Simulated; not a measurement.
# BP (F-43m): in-plane stress against strain, fitted and tested on a withheld row

System: BP (F-43m), 1 B and 1 P in the cell. From the study “BP (F-43m) under biaxial strain in the (111) plane”.

Method: DFT PBE, scalar-relativistic, plane waves, PAW; PAW set soft_1. Settings shared by all rows: cutoff 420 eV. Only the zone centre was solved, so an instability at another wavevector cannot show here.

Stress is positive in compression; energies are extrapolated to zero smearing, and E0 is that at rest; the axis is the normal of the plane; the edges not held and the atoms are relaxed in each cell.

Results; the value marked ? is withheld:

| strain (%) | in-plane stress (GPa) |
| --- | --- |
| -4 | 20.76 |
| -3 | 14.96 |
| -2 | 9.57 |
| -1 | 4.59 |
| 0 | 0.01 |
| 1 | -4.21 |
| 2 | -8.06 |
| 3 | ? |
| 4 | -14.77 |

Fit the rows given and predict the in-plane stress at strain = 3 %.

**Law.** Hooke's law makes the stress proportional to the strain at first, and higher-order elasticity bends the line, so a cubic is fitted; stress is positive in compression. In symbols, σ = c0 + c1 x + c2 x² + c3 x³, x in %, with in-plane stress in GPa.

**Fit.** Least squares on 8 rows gives c0 = 0.0067282, c1 = -4.3975, c2 = 0.18685 and c3 = -0.0027459.

| strain (%) | computed | fit | computed − fit |
| --- | --- | --- | --- |
| -4 | 20.76 | 20.762 | -0.002 |
| -3 | 14.96 | 14.955 | 0.005 |
| -2 | 9.57 | 9.571 | -0.001 |
| -1 | 4.59 | 4.594 | -0.004 |
| 0 | 0.01 | 0.007 | 0.003 |
| 1 | -4.21 | -4.207 | -0.003 |
| 2 | -8.06 | -8.063 | 0.003 |
| 4 | -14.77 | -14.769 | -0.001 |

The slope at zero strain gives a biaxial modulus of −100 c1 = 440 GPa in the (111) plane.

**Prediction.** At strain = 3 % the law predicts -11.578 GPa. The computed value is -11.58 GPa, within one unit of its last digit of the prediction. The row lies between fitted rows, so this is an interpolation. The miss is of the size of the rounding of the printed values.

Wall times in the study that this comes from, which may hold more runs than are used here (PBE, BP, 2 atoms, cutoff 420 eV), all on 4 threads of Arm Neoverse V2, shared host:

| run | k-mesh | runs | wall time |
| --- | --- | --- | --- |
| cell relaxation | 10×10×10 | 1 | 1.5 s |
| cell relaxation | 12×12×12 | 9 | 1.2 to 6 s each |
| DFPT phonons | 12×12×12 | 9 | 9.9 to 14 s each |

[Hosts, paths, dates, database ids (printed as entryN), source tags and the programs' standing remarks are cut or masked in the printed files.]
